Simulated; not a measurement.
System: Cr3In, space group Pm-3m.

It takes space group Pm-3m (No. 221, cubic). Conventional cell: a = 4.127 Å, b = 4.127 Å, c = 4.127 Å, α = 90.00°, β = 90.00°, γ = 90.00°. Nearest to In lie 12 Cr at 2.92 Å. Cr has 8 Cr at 2.92 Å and 4 In at 2.92 Å nearest. Nearest to Cr lie 8 Cr at 2.92 Å and 4 In at 2.92 Å. Relaxed from a cell built as: invented: GaNi3 (Pm-3m) with In for Ga, Cr for Ni. Farther neighbours are not listed.

```xyz
8
Lattice="4.1275 0.0000 0.0000 0.0000 4.1275 0.0000 0.0000 0.0000 8.2550" Properties=species:S:1:pos:R:3 pbc="T T T"
In    0.0000    0.0000    0.0000
In    0.0000    0.0000    4.1275
Cr    2.0637    0.0000    2.0637
Cr    2.0637    0.0000    6.1912
Cr    0.0000    2.0637    2.0637
Cr    0.0000    2.0637    6.1912
Cr    2.0637    2.0637    0.0000
Cr    2.0637    2.0637    4.1275
```

Computed with an electronic-structure code: r²SCAN; plane-wave spin-polarised DFT, collinear, default PAW files, self-consistent single point. Run with cutoff 500 eV, 12×12×6 k-mesh, Fermi-Dirac occupations, smearing width 0.15 eV, r2SCAN, search for lower states off, initial order antiferro q=(0,0,1/2) +--++-, supercell matrix ([1, 0, 0], [0, 1, 0], [0, 0, 2]), start orbitals atoms, starting moments 0 0 2.5 -2.5 -2.5 2.5 2.5 -2.5 μB. Functional: r²SCAN. The program's own search for lower states was off in the run that this rests on. The compound is invented; its stability against other structures was not tested.

Question: Predict the site moment.

Opposed moments of equal size cancel, so the cell has no net moment. Symmetry leaves 3 kinds of site among the 8 atoms, and equivalent atoms carry values of equal size. Of the site moment by atom, the largest in size is 3.77 μB, on Cr7.

Site moment by atom:

| atom | site moment (μB) |
| --- | --- |
| In1 | -0.04 |
| In2 | 0.04 |
| Cr3 | 3.71 |
| Cr4 | -3.71 |
| Cr5 | -3.71 |
| Cr6 | 3.71 |
| Cr7 | 3.77 |
| Cr8 | -3.77 |

Cost of the run (SCF, r2SCAN, spin-polarised, Cr3In, 8 atoms, k-mesh 12×12×6, cutoff 500 eV): 3.5 min of wall time on 2 threads of Arm Neoverse V1, shared host.

[Logs and program files are shortened in this print: banners, set-up blocks, solver, clock and traceback lines can be left out without a mark of their own.]

[Logs are printed without paths, hosts, clocks, repeated set-up lines and the standing remarks that a program may print on its own settings, such as how far it seeks lower states.]

[Hosts, paths, dates, database ids (printed as entryN), source tags and the programs' standing remarks are cut or masked in the printed files.]

[Where a cell is said to come from a database of computed structures, the database is the Materials Project.]
